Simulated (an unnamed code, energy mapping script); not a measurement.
**Fe2As: exchange couplings from total energies**

Wanted: the magnetic order of Fe2As, its couplings and an estimate of its ordering temperature, by LDA.

Program: the unnamed code. Level of theory: LDA; plane waves, collinear spin, no spin–orbit coupling. Results are calculated unless marked as measured.

The database entry behind the starting cell is an old determination (1935), so it need not match the best structure at ambient conditions.

In doubt: warnings of the run leave room for a lower electronic state (step 3), so energies may not be the lowest and differences between runs may mislead.

## (1) Starting point

It takes space group P4/nmm (No. 129, tetragonal). Conventional cell: a = 3.627 Å, b = 3.627 Å, c = 5.973 Å, α = 90.00°, β = 90.00°, γ = 90.00°. Nearest to Fe lie 4 As at 2.41 Å and 8 Fe at 2.56 to 2.68 Å. Fe has 5 As at 2.42 to 2.59 Å and 4 Fe at 2.68 Å nearest. Nearest to As lie 9 Fe at 2.41 to 2.59 Å. Farther neighbours are not listed.

No correction acts on the open shell here, which makes this the cheap baseline.

## (2) Order 1: parallel, cell A of 6 atoms

Each cell gets its own parallel run on the same mesh, so that most of the mesh error cancels in the differences.

The input, input.yaml:

```yaml
crystal:
  lattice:
    - [3.627, 0.0, 0.0]
    - [0.0, 3.627, 0.0]
    - [0.0, 0.0, 5.973]
  atoms:
    - { symbol: Fe, position: [0.0, 0.0, 0.0], spin: 2.8 }
    - { symbol: Fe, position: [0.5, 0.5, 0.0], spin: 2.8 }
    - { symbol: Fe, position: [0.0, 0.5, 0.33], spin: 2.8 }
    - { symbol: Fe, position: [0.5, 0.0, 0.67], spin: 2.8 }
    - { symbol: As, position: [0.0, 0.5, 0.735] }
    - { symbol: As, position: [0.5, 0.0, 0.265] }
magnetization:
  spin_polarized: true
kpoints:
  mp_grid: { grid: [12, 12, 8] }
hamiltonian:
  xc: lda
scf:
  occupations: { method: fermi_dirac, width: 0.1 }
output:
  eigenvalues: true
```

Launch:

```console
> dft run input.yaml --threads 8 --pin off --max-ram 61440MiB --backend cuda --events-out ev --progress --plain --runs-dir out
```

Numbers of over 12 decimals in the logs are rounded to 6 here.

The program printed:

```text
Engine: dft, aarch64-unknown-linux-gnu
Pseudopotentials: kind: paw
Pseudopotential: Fe, paw, valence charge 16, recommended cutoff 420 eV (normal), Fe.paw
Pseudopotential: As, paw, valence charge 15, recommended cutoff 420 eV (normal), As.paw
Functional definition: SPW92
  exchange = slater_x
  correlation = pw_c
device memory: the entry about to start is reckoned to put 14.6 GiB on a device that reports 182.5 GiB free
GPU FFT provider: cuFFT
GPU libraries: cuBLAS 13.8.1, cuFFT 12.4.0, cuSOLVER 12.3.2
GPU matrix products: emulated (plane waves: as basis.precision tells), large ones in fixed point in workspaces of 1.00 GiB
Crystal: 6 atoms, lattice volume = 78.576 Å³
Basis set: ecut = 420 eV, 1523 PW (Γ)
Bands: 64, of which v1, the nominal top of the filled ones, is band 47 counted from 1 (46 counted from 0)
Symmetry: 16 space group operations
Space group: P4/nmm (ITA 129), of the structure as read, at distance tolerance 4.3e-5 Å
Magnetic group: BNS 129.411 (UNI 1071), of the structure as read, at distance tolerance 4.3e-5 Å
k-points: 140 of 1152
Non-local potential: Fe, projectors of the file, l = 0: 3, l = 1: 2, l = 2: 3, l = 3: 1
Non-local potential: As, projectors of the file, l = 0: 2, l = 1: 2, l = 2: 3, l = 3: 1
PAW form: soft (Blöchl's): semilocal exchange-correlation on the pseudo side does not see the compensation charge
PAW frozen core: Fe, regenerated for the run's functional, and the local potential with it (the file was generated under x = pbe(κ = 0.804, μ = 0.219515), c = pbe(β = 0.066725))
PAW frozen core: As, regenerated for the run's functional, and the local potential with it (the file was generated under x = pbe(κ = 0.804, μ = 0.219515), c = pbe(β = 0.066725))
PAW one-centre angular grid: Fe, 590 points (default); XC on 64 Gauss nodes
PAW one-centre angular grid: As, 590 points (default); XC on 64 Gauss nodes
Initial density: superposition of atomic densities (chi_scale 0.1, normalization cell)
Starting moments: Σ|m| = 11.2 μB on 4 of 6 sites
Initial wavefunctions: pseudopotential atomic-orbital guess
GPU buffer pool allocated for 25000 grid points (all kernels)
GPU transforms: local potential and band sums: pruned to the plane-wave sphere, on 25×25×40
Functional: x = slater, c = lda
SCF iter   1: F=—  HF=-27225.484212 eV  |F-HF|=—  |Δ(HF+E_count)|=         —  Δρ=1.24e-1 (↑1.24e-1 ↓8.03e-2)  dr2=3.78e0  dr2_m=6.88e0  M=6.999 μB ∫|m|=7.411 μB  β_m=0.30  ethr=3.10e-3  ⟨swp⟩=5.2  Hψ=57848  notcnv=0  defer=60
Mixer restart at iter 1: flushing history
preconditioner: auto → Kerker (q_TF=auto, 2.811 Å⁻¹)  [metal: Δε(μ)=0.001 eV  Ē_g=8.514 eV  σ=0.100 eV  W_gap=0.00  n_scr=36 (ndim 8)  ℏωp=27.1 eV  f_vac=0.000  D(μ)=6.98/eV (n_scr^D=82)]
spin=Collinear: Kerker preconditioning applied to the charge; magnetization (m = ρ↑ − ρ↓) channel mixes plain (no charge-response kernel on spin).
SCF iter   2: F=—  HF=-27224.947027 eV  |F-HF|=—  |Δ(HF+E_count)|=   5.37e-1  Δρ=7.04e-2 (↑7.04e-2 ↓7.04e-2)  dr2=2.38e0  dr2_m=3.41e0  M=6.950 μB ∫|m|=7.411 μB  β_m=0.57  ethr=3.10e-3  ⟨swp⟩=2.0  Hψ=24285  notcnv=0  defer=672
SCF iter   3: F=—  HF=-27227.916578 eV  |F-HF|=—  |Δ(HF+E_count)|=    2.97e0  Δρ=3.38e-2 (↑3.38e-2 ↓2.04e-2)  dr2=1.16e0  dr2_m=4.24e-1  M=6.448 μB ∫|m|=6.943 μB  β_m=0.62  ethr=2.53e-3  ⟨swp⟩=3.0  Hψ=31778  notcnv=0  defer=672
SCF iter   4: F=—  HF=-27227.853632 eV  |F-HF|=—  |Δ(HF+E_count)|=   6.29e-2  Δρ=1.19e-2 (↑1.19e-2 ↓1.11e-2)  dr2=8.49e-1  dr2_m=3.14e-2  M=6.322 μB ∫|m|=6.825 μB  β_m=0.73  ethr=1.23e-3  ⟨swp⟩=2.7  Hψ=28577  notcnv=0  defer=1036
SCF iter   5: F=—  HF=-27227.717748 eV  |F-HF|=—  |Δ(HF+E_count)|=   1.36e-1  Δρ=2.07e-2 (↑7.17e-3 ↓2.07e-2)  dr2=4.59e-1  dr2_m=4.23e-2  M=6.336 μB ∫|m|=6.805 μB  β_m=0.63  ethr=9.03e-4  ⟨swp⟩=2.5  Hψ=24228  notcnv=0  defer=1036
SCF iter   6: F=—  HF=-27227.742906 eV  |F-HF|=—  |Δ(HF+E_count)|=   2.52e-2  Δρ=9.63e-3 (↑4.80e-3 ↓9.63e-3)  dr2=7.94e-2  dr2_m=2.04e-2  M=6.345 μB ∫|m|=6.814 μB  β_m=0.81  ethr=4.89e-4  ⟨swp⟩=2.2  Hψ=27480  notcnv=0  defer=980
SCF iter   7: F=—  HF=-27227.731140 eV  |F-HF|=—  |Δ(HF+E_count)|=         —  Δρ=5.99e-3 (↑1.98e-3 ↓5.99e-3)  dr2=5.30e-2  dr2_m=3.63e-3  M=6.391 μB ∫|m|=6.884 μB  β_m=0.81  ethr=8.45e-5  ⟨swp⟩=2.0  Hψ=29598  notcnv=0  defer=980
Mixer restart at iter 7: flushing history
SCF iter   8: F=—  HF=-27227.749728 eV  |F-HF|=—  |Δ(HF+E_count)|=   1.86e-2  Δρ=3.13e-3 (↑3.13e-3 ↓1.24e-3)  dr2=8.92e-3  dr2_m=1.72e-3  M=6.361 μB ∫|m|=6.847 μB  β_m=0.77  ethr=5.64e-5  ⟨swp⟩=2.0  Hψ=35486  notcnv=0  defer=1036
[...]
SCF iter  10: F=—  HF=-27227.740931 eV  |F-HF|=—  |Δ(HF+E_count)|=   4.14e-3  Δρ=1.53e-3 (↑8.82e-4 ↓1.53e-3)  dr2=2.85e-3  dr2_m=1.12e-4  M=6.358 μB ∫|m|=6.842 μB  β_m=0.73  ethr=9.49e-6  ⟨swp⟩=2.0  Hψ=32555  notcnv=0  defer=1036
SCF iter  11: F=—  HF=-27227.742186 eV  |F-HF|=—  |Δ(HF+E_count)|=   1.25e-3  Δρ=7.92e-4 (↑7.92e-4 ↓7.47e-4)  dr2=7.46e-4  dr2_m=1.65e-4  M=6.361 μB ∫|m|=6.844 μB  β_m=0.74  ethr=3.03e-6  ⟨swp⟩=2.7  Hψ=31600  notcnv=0  defer=1036
SCF iter  12: F=—  HF=-27227.742358 eV  |F-HF|=—  |Δ(HF+E_count)|=   1.72e-4  Δρ=5.95e-4 (↑2.46e-4 ↓5.95e-4)  dr2=2.45e-4  dr2_m=1.00e-4  M=6.367 μB ∫|m|=6.851 μB  β_m=0.87  ethr=7.94e-7  ⟨swp⟩=2.0  Hψ=29342  notcnv=0  defer=1036
SCF iter  13: F=—  HF=-27227.742370 eV  |F-HF|=—  |Δ(HF+E_count)|=   1.20e-5  Δρ=2.47e-4 (↑2.47e-4 ↓1.93e-4)  dr2=1.49e-4  dr2_m=2.37e-6  M=6.366 μB ∫|m|=6.851 μB  β_m=0.78  ethr=2.61e-7  ⟨swp⟩=2.0  Hψ=28492  notcnv=0  defer=1036
SCF iter  14: F=—  HF=-27227.742325 eV  |F-HF|=—  |Δ(HF+E_count)|=   4.46e-5  Δρ=2.18e-4 (↑5.06e-5 ↓2.18e-4)  dr2=5.68e-5  dr2_m=5.85e-6  M=6.366 μB ∫|m|=6.852 μB  β_m=0.73  ethr=1.58e-7  ⟨swp⟩=2.0  Hψ=22040  notcnv=0  defer=1036
SCF iter  15: F=—  HF=-27227.742325 eV  |F-HF|=—  |Δ(HF+E_count)|=   2.55e-7  Δρ=7.85e-5 (↑1.62e-5 ↓7.85e-5)  dr2=6.82e-6  dr2_m=9.19e-7  M=6.366 μB ∫|m|=6.851 μB  β_m=0.87  ethr=6.04e-8  ⟨swp⟩=1.5  Hψ=18653  notcnv=0  defer=1036
SCF iter  16: F=—  HF=-27227.742326 eV  |F-HF|=—  |Δ(HF+E_count)|=   3.68e-7  Δρ=1.82e-5 (↑1.82e-5 ↓1.30e-5)  dr2=7.84e-7  dr2_m=7.19e-9  M=6.367 μB ∫|m|=6.852 μB  β_m=0.93  ethr=7.26e-9  ⟨swp⟩=1.9  Hψ=20659  notcnv=0  defer=1036
SCF iter  17: F=—  HF=-27227.742326 eV  |F-HF|=—  |Δ(HF+E_count)|=   2.88e-9  Δρ=1.01e-5 (↑1.67e-6 ↓1.01e-5)  dr2=9.15e-8  dr2_m=1.83e-8  M=6.367 μB ∫|m|=6.851 μB  β_m=0.97  ethr=8.34e-10  ⟨swp⟩=2.0  Hψ=21740  notcnv=0  defer=1036
SCF iter  18: F=—  HF=-27227.742326 eV  |F-HF|=—  |Δ(HF+E_count)|=   1.07e-8  Δρ=3.75e-6 (↑1.97e-6 ↓3.75e-6)  dr2=2.26e-8  dr2_m=1.32e-9  M=6.367 μB ∫|m|=6.851 μB  β_m=0.90  ethr=9.73e-11  ⟨swp⟩=1.5  Hψ=19655  notcnv=0  defer=1036
SCF iter  19: F=-27227.742326 eV  HF=-27227.742326 eV  |F-HF|=2.25e-9  |Δ(HF+E_count)|=   1.59e-9  Δρ=9.07e-7 (↑6.20e-7 ↓9.07e-7)  dr2=2.36e-9  dr2_m=2.25e-11  M=6.367 μB ∫|m|=6.851 μB  ethr=2.40e-11  ⟨swp⟩=7.0  Hψ=60034  notcnv=0
SCF 1 converged in 19 iterations: F = -27227.742326 eV  dr2 = 2.36e-9
  greatest PAW one-centre occupation: 1.004 electrons in one spin orbital (limit 2), on the Fe atom at site 3 (counted from 0), in its partial waves of l = 1
SCF converged after 19 iterations
Magnetization: 6.3666 μB (50.1833 up, 43.8167 down)
Absolute magnetization: 6.8516 μB (∫|ρ↑−ρ↓|, with the PAW one-centre terms)
Spin contamination: 0.1357 ħ² per cell (⟨S²⟩ above its minimum at these occupations)
Per-site moments (μB) at R_I (Å): [(1.037935, 0.992933), (1.037935, 0.992933), (2.176915, 0.9978643125), (2.176915, 0.997864), (-0.046268, 0.992933), (-0.046268, 0.992933)]
Free energy (F): -27227.742326 eV
Harris-Foulkes:  -27227.742326 eV  (|F-HF|=2.25e-9)
Internal energy: -27227.525857 eV  (E = F + TS)
E sigma→0 (E₀):  -27227.634091 eV
Entropy (-TS):   -0.216469 eV (-36.078 meV/atom)
Fermi energy:    16.847197 eV
--- Per-component energies (eV) ---
  E_band       = -1239.351637
  E_kinetic    = 1620.563047
  E_local      = -11918.540993  (includes V_loc(G=0)·N_el)
  E_nonlocal   = -430.406424
  E_hartree    = 5504.988585
  E_xc         = -627.212200
  E_vxc        = -766.762177  (∫ρ·V_xc dr)
  E_paw        = -8738.112641  (= ΣΔE_a)
  E_vpaw       = -754.181248  (= ΣTr[D̂ρ^β])
  E_aug_tail   = 0.003413  (compensation charges beyond the density's cutoff)
  E_ewald      = -12644.565247
  E_core_change = 5.756603  (= ΣΔE_core)
  E_smearing   = -0.216469  (= −TS)
  E_closure    = -0.000000  (closes the sum)
  Σ components = -27227.742326   (vs F -27227.742326, Δ=0.00e0)
--- Band table (eV; the first three rows and the last of 280) ---
  k-point 0 ↑: bands = [... 43 lower, 15.3899, 15.7134, 15.7134, 16.2347, 16.2498, 16.2498, 16.5238, 17.3759, ... 13 higher]
  k-point 1 ↑: bands = [... 43 lower, 15.3446, 15.6197, 15.6197, 16.2487, 16.4190, 16.4190, 16.5237, 17.3759, ... 13 higher]
  k-point 2 ↑: bands = [... 43 lower, 15.2170, 15.4543, 15.4543, 16.2807, 16.5233, 16.7810, 16.7810, 17.3759, ... 13 higher]
  k-point 139 ↓: bands = [... 43 lower, 16.6628, 16.8962, 16.8962, 17.5427, 17.5427, 17.7257, 17.7257, 17.8609, ... 13 higher]
```

The job ended after 6.2 s (1 × NVIDIA GB200 with 8 threads of Arm Neoverse V2, shared host; peak memory 1.2 GiB; 27 s of CPU time).

Spin moment in the sphere by atom:

```csv
atom,spin moment in the sphere (μB)
Fe1,1.04
Fe2,1.04
Fe3,2.18
Fe4,2.18
As5,-0.05
As6,-0.05
```

The run ends ferromagnetic.

## (3) Run 2 (compensated +−+−; cell A, 6 atoms)

This order reverses 2 of the 2 neighbours at 2.56 Å and 2 of the 4 neighbours at 2.68 Å, counted for an average magnetic atom.

input.yaml, the sections that differ from step 2:

```yaml
crystal:
  lattice:
    - [3.627, 0.0, 0.0]
    - [0.0, 3.627, 0.0]
    - [0.0, 0.0, 5.973]
  atoms:
    - { symbol: Fe, position: [0.0, 0.0, 0.0], spin: 2.8 }
    - { symbol: Fe, position: [0.5, 0.5, 0.0], spin: -2.8 }
    - { symbol: Fe, position: [0.0, 0.5, 0.33], spin: 2.8 }
    - { symbol: Fe, position: [0.5, 0.0, 0.67], spin: -2.8 }
    - { symbol: As, position: [0.0, 0.5, 0.735] }
    - { symbol: As, position: [0.5, 0.0, 0.265] }
# magnetization, kpoints, hamiltonian, scf, output: as in step 2
```

The program printed:

```text
[...]
Crystal: 6 atoms, lattice volume = 78.576 Å³
Basis set: ecut = 420 eV, 1523 PW (Γ)
Bands: 64, of which v1, the nominal top of the filled ones, is band 47 counted from 1 (46 counted from 0)
Symmetry: 4 space group operations
[...]
k-points: 245 of 1152 (time reversal used)
[...]
Starting moments: Σ|m| = 11.2 μB on 4 of 6 sites
Starting magnetic order: antiferromagnet; an inversion exchanges its spin sublattices: spin-degenerate at every k-point
[...]
SCF iter   1: F=—  HF=-27225.416800 eV  |F-HF|=—  |Δ(HF+E_count)|=         —  Δρ=1.10e-1 (↑1.10e-1 ↓1.10e-1)  dr2=4.13e0  dr2_m=7.68e0  M=0.000 μB ∫|m|=7.182 μB  β_m=0.30  ethr=3.10e-3  ⟨swp⟩=5.0  Hψ=102084  notcnv=0  defer=120
[...]
SCF iter   2: F=—  HF=-27224.697652 eV  |F-HF|=—  |Δ(HF+E_count)|=   7.19e-1  Δρ=7.22e-2 (↑7.22e-2 ↓7.22e-2)  dr2=2.63e0  dr2_m=3.58e0  M=-0.000 μB ∫|m|=7.317 μB  β_m=0.56  ethr=3.10e-3  ⟨swp⟩=2.0  Hψ=41414  notcnv=0  defer=1662
[...]
SCF iter   8: F=—  HF=-27227.585000 eV  |F-HF|=—  |Δ(HF+E_count)|=         —  Δρ=4.34e-2 (↑4.34e-2 ↓4.17e-2)  dr2=1.08e-2  dr2_m=1.30e0  M=-1.398 μB ∫|m|=5.681 μB  β_m=0.92  ethr=5.09e-6  ⟨swp⟩=2.0  Hψ=52272  notcnv=0  defer=1588
[...]
SCF iter   9: F=—  HF=-27227.530214 eV  |F-HF|=—  |Δ(HF+E_count)|=   5.48e-2  Δρ=3.02e-2 (↑2.75e-2 ↓3.02e-2)  dr2=1.33e-2  dr2_m=5.94e-1  M=-2.206 μB ∫|m|=6.414 μB  β_m=0.60  ethr=5.09e-6  ⟨swp⟩=2.5  Hψ=61114  notcnv=0  defer=1588
[...]
SCF iter  24: F=-27227.474772 eV  HF=-27227.474772 eV  |F-HF|=2.07e-8  |Δ(HF+E_count)|=  4.00e-10  Δρ=2.55e-6 (↑2.38e-6 ↓2.55e-6)  dr2=2.14e-8  dr2_m=6.19e-10  M=-2.810 μB ∫|m|=6.875 μB  ethr=3.49e-12  ⟨swp⟩=7.2  Hψ=119303  notcnv=0
SCF 1 converged in 24 iterations: F = -27227.474772 eV  dr2 = 2.14e-8
[...]
SCF 2 converged in 19 iterations: F = -27227.742325 eV  dr2 = 7.39e-8
WARN: the run's close named another order or size of the moments than the input gives or it holds, and an SCF from ferromagnetic starting moments (-2.80, -2.80, -2.80, -2.80, 0.00, 0.00 Bohr magnetons, atom by atom) closed 267.55 meV lower in free energy than the state that the run had reached: every number and product of the report is of that SCF, unless a later one, a look outside its group or a two-sided probe led [...]
SCF converged after 19 iterations
Magnetization: -6.3666 μB (43.8167 up, 50.1833 down)
Absolute magnetization: 6.8515 μB (∫|ρ↑−ρ↓|, with the PAW one-centre terms)
[...]
Per-site moments (μB) at R_I (Å): [(-1.037949, 0.992933), (-1.037930, 0.992933), (-2.176889, 0.9978643125), (-2.176925, 0.997864), (0.046267, 0.992933), (0.046267, 0.992933)]
Free energy (F): -27227.742325 eV
[...]
Internal energy: -27227.525856 eV  (E = F + TS)
E sigma→0 (E₀):  -27227.634091 eV
Entropy (-TS):   -0.216470 eV (-36.078 meV/atom)
Fermi energy:    16.847214 eV
[...]
--- Band table (eV; the first three rows and the last of 490) ---
  k-point 0 ↑: bands = [... 43 lower, 16.9540, 17.2029, 17.2029, 17.5130, 17.6120, 17.6120, 17.6899, 18.3130, ... 8 higher]
  k-point 1 ↑: bands = [... 43 lower, 16.9245, 17.0416, 17.0416, 17.5590, 17.6901, 17.7898, 17.7898, 18.3130, ... 8 higher]
  k-point 2 ↑: bands = [... 43 lower, 16.7713, 16.8326, 16.8497, 17.6537, 17.6923, 18.1170, 18.1170, 18.3130, ... 8 higher]
  k-point 244 ↓: bands = [... 43 lower, 15.0465, 15.5140, 15.5140, 15.8014, 15.8014, 16.0846, 16.0846, 16.1874, ... 8 higher]
```

Wall time 21 s (1 × NVIDIA GB200 with 8 threads); peak memory 1.4 GiB; 2.1 min of CPU time.

Spin moment in the sphere by atom:

```csv
atom,spin moment in the sphere (μB)
Fe1,-1.04
Fe2,-1.04
Fe3,-2.18
Fe4,-2.18
As5,0.05
As6,0.05
```

The run ends ferromagnetic, not as typed: a moment turned or collapsed in the SCF or in the program's search for a lower state.

## (4) Run 3 (compensated ++−−; cell A, 6 atoms)

This order reverses 0 of the 2 neighbours at 2.56 Å and 4 of the 4 neighbours at 2.68 Å, counted for an average magnetic atom.

input.yaml, the sections that differ from step 3:

```yaml
crystal:
  lattice:
    - [3.627, 0.0, 0.0]
    - [0.0, 3.627, 0.0]
    - [0.0, 0.0, 5.973]
  atoms:
    - { symbol: Fe, position: [0.0, 0.0, 0.0], spin: 2.8 }
    - { symbol: Fe, position: [0.5, 0.5, 0.0], spin: 2.8 }
    - { symbol: Fe, position: [0.0, 0.5, 0.33], spin: -2.8 }
    - { symbol: Fe, position: [0.5, 0.0, 0.67], spin: -2.8 }
    - { symbol: As, position: [0.0, 0.5, 0.735] }
    - { symbol: As, position: [0.5, 0.0, 0.265] }
# magnetization, kpoints, hamiltonian, scf, output: as in step 3
```

The program printed:

```text
[...]
Crystal: 6 atoms, lattice volume = 78.576 Å³
Basis set: ecut = 420 eV, 1523 PW (Γ)
Bands: 64, of which v1, the nominal top of the filled ones, is band 47 counted from 1 (46 counted from 0)
Symmetry: 16 space group operations
[...]
k-points: 140 of 1152
[...]
Starting moments: Σ|m| = 11.2 μB on 4 of 6 sites
[...]
k-point 0 ↑: bands = [... 43 lower, 16.9540, 17.2029, 17.2029, 17.5129, 17.6120, 17.6120, 17.6899, 18.3129, ... 8 higher]
  k-point 1 ↑: bands = [... 43 lower, 16.9245, 17.0416, 17.0416, 17.5590, 17.6901, 17.7898, 17.7898, 18.3129, ... 8 higher]
  k-point 2 ↑: bands = [... 43 lower, 16.7712, 16.8326, 16.8497, 17.6537, 17.6923, 18.1170, 18.1170, 18.3129, ... 8 higher]
  k-point 139 ↓: bands = [... 43 lower, 15.0464, 15.5140, 15.5140, 15.8014, 15.8014, 16.0846, 16.0846, 16.1873, ... 8 higher]
[key lines of the parts left out:]
SCF converged after 17 iterations
Magnetization: -6.3666 μB (43.8167 up, 50.1833 down)
Free energy (F): -27227.742326 eV
Fermi energy:    16.847197 eV
```

It took 6.6 s on 1 × NVIDIA GB200 with 8 threads; peak memory 1.3 GiB; 34 s of CPU time.

The run ends ferromagnetic, not as typed: a moment turned or collapsed in the SCF or in the program's search for a lower state.

## (5) Run 4 (uncompensated +−++; cell A, 6 atoms)

This order reverses 2 of the 2 neighbours at 2.56 Å and 2 of the 4 neighbours at 2.68 Å, counted for an average magnetic atom.

input.yaml, the sections that differ from step 4:

```yaml
crystal:
  lattice:
    - [3.627, 0.0, 0.0]
    - [0.0, 3.627, 0.0]
    - [0.0, 0.0, 5.973]
  atoms:
    - { symbol: Fe, position: [0.0, 0.0, 0.0], spin: 2.8 }
    - { symbol: Fe, position: [0.5, 0.5, 0.0], spin: -2.8 }
    - { symbol: Fe, position: [0.0, 0.5, 0.33], spin: 2.8 }
    - { symbol: Fe, position: [0.5, 0.0, 0.67], spin: 2.8 }
    - { symbol: As, position: [0.0, 0.5, 0.735] }
    - { symbol: As, position: [0.5, 0.0, 0.265] }
# magnetization, kpoints, hamiltonian, scf, output: as in step 4
```

The program printed:

```text
[...]
Crystal: 6 atoms, lattice volume = 78.576 Å³
Basis set: ecut = 420 eV, 1523 PW (Γ)
Bands: 64, of which v1, the nominal top of the filled ones, is band 47 counted from 1 (46 counted from 0)
Symmetry: 8 space group operations
[...]
k-points: 140 of 1152 (time reversal used)
[...]
k-point 0 ↑: bands = [... 43 lower, 15.3899, 15.7134, 15.7134, 16.2347, 16.2498, 16.2498, 16.5239, 17.3759, ... 8 higher]
  k-point 1 ↑: bands = [... 43 lower, 15.3446, 15.6197, 15.6197, 16.2487, 16.4191, 16.4191, 16.5237, 17.3759, ... 8 higher]
  k-point 2 ↑: bands = [... 43 lower, 15.2170, 15.4543, 15.4543, 16.2807, 16.5233, 16.7811, 16.7811, 17.3759, ... 8 higher]
  k-point 139 ↓: bands = [... 43 lower, 16.6628, 16.8962, 16.8962, 17.5428, 17.5428, 17.7257, 17.7257, 17.8608, ... 8 higher]
[key lines of the parts left out:]
SCF converged after 21 iterations
Magnetization: 6.3666 μB (50.1833 up, 43.8167 down)
Free energy (F): -27227.742326 eV
Fermi energy:    16.847207 eV
```

Wall time 7 s (1 × NVIDIA GB200 with 8 threads); peak memory 1.3 GiB.

The run ends ferromagnetic, not as typed: a moment turned or collapsed in the SCF or in the program's search for a lower state.

[end of part 1 of 2]

[Logs and program files are shortened in this print: banners, set-up blocks, solver, clock and traceback lines can be left out without a mark of their own.]

[Logs are printed without paths, hosts, clocks, repeated set-up lines and the standing remarks that a program may print on its own settings, such as how far it seeks lower states.]

[Hosts, paths, dates, database ids (printed as entryN), source tags and the programs' standing remarks are cut or masked in the printed files.]

[Where a cell is said to come from a database of computed structures, the database is the Materials Project.]
